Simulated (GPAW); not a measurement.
# Calculated records

**A 7-layer slab of Pb(111) in an electric field**

The cell holds 7 atoms: 7 Pb. Cell: a = 3.500 Å, b = 3.500 Å, c = 35.147 Å, α = 90.0°, β = 90.0°, γ = 60.0°. Vacuum lies along c.

```xyz
7
Lattice="3.5002 0.0000 0.0000 1.7501 3.0312 0.0000 0.0000 0.0000 35.1473" Properties=species:S:1:pos:R:3
Pb    0.0000    0.0000    9.0000
Pb    1.7501    1.0104   11.8579
Pb    3.5002    2.0208   14.7158
Pb    0.0000    0.0000   17.6507
Pb    1.7501    1.0104   20.5851
Pb    3.5002    2.0208   23.5153
Pb    0.0000    0.0000   26.3010
```

```yaml
method: GPAW, PAW setups; slab in vacuum (and 2 further levels or steps)
program: GPAW 26.7.0
settings_of_one_run: mode pw, cutoff 400 eV, PBE, k mesh (10, 10), fermi-dirac smearing, smearing width 0.1 eV, nbands 200, dipole on, probe 6.8 Å
cost: 9 runs, 3.5 h in all on 1 thread of Intel Xeon Platinum 8375C at 2.90GHz (Ice Lake), shared host (the runs of this entry)
notes: The in-plane lattice was kept as typed, which isn’t the functional’s own and leaves some strain; spin-orbit coupling and temperature are left out.
work_function_upper_and_lower_face: 3.728 and 3.701 eV
dipole_along_the_normal: -0.0010 e Å, near the numerical noise
induced_dipole_per_field: 1.22 e Å per V/Å
out_of_plane_polarisability_per_area_alpha_eps_0_a: 20.9 Å
```

The field induces 1.22 e Å per V/Å, a polarisable thickness α/(ε0 A) of 20.9 Å beside 17.3 Å between the outermost nuclei. A perfect conductor would give the distance between its two image planes; a dielectric of thickness t gives t(1 - 1/ε). The measured value for polycrystalline Pb, which weights the faces of low work function, is 4.25 eV (as compiled in "Anisotropic work function of elemental crystals", 2019, arxiv:1902.07811); the relaxed upper face lies 0.52 eV under it with PBE. Measured work functions scatter by a tenth of an eV or more between methods.

[Logs are printed without paths, hosts, clocks, repeated set-up lines and the standing remarks that a program may print on its own settings, such as how far it seeks lower states.]

[Hosts, paths, dates, database ids (printed as entryN), source tags and the programs' standing remarks are cut or masked in the printed files.]
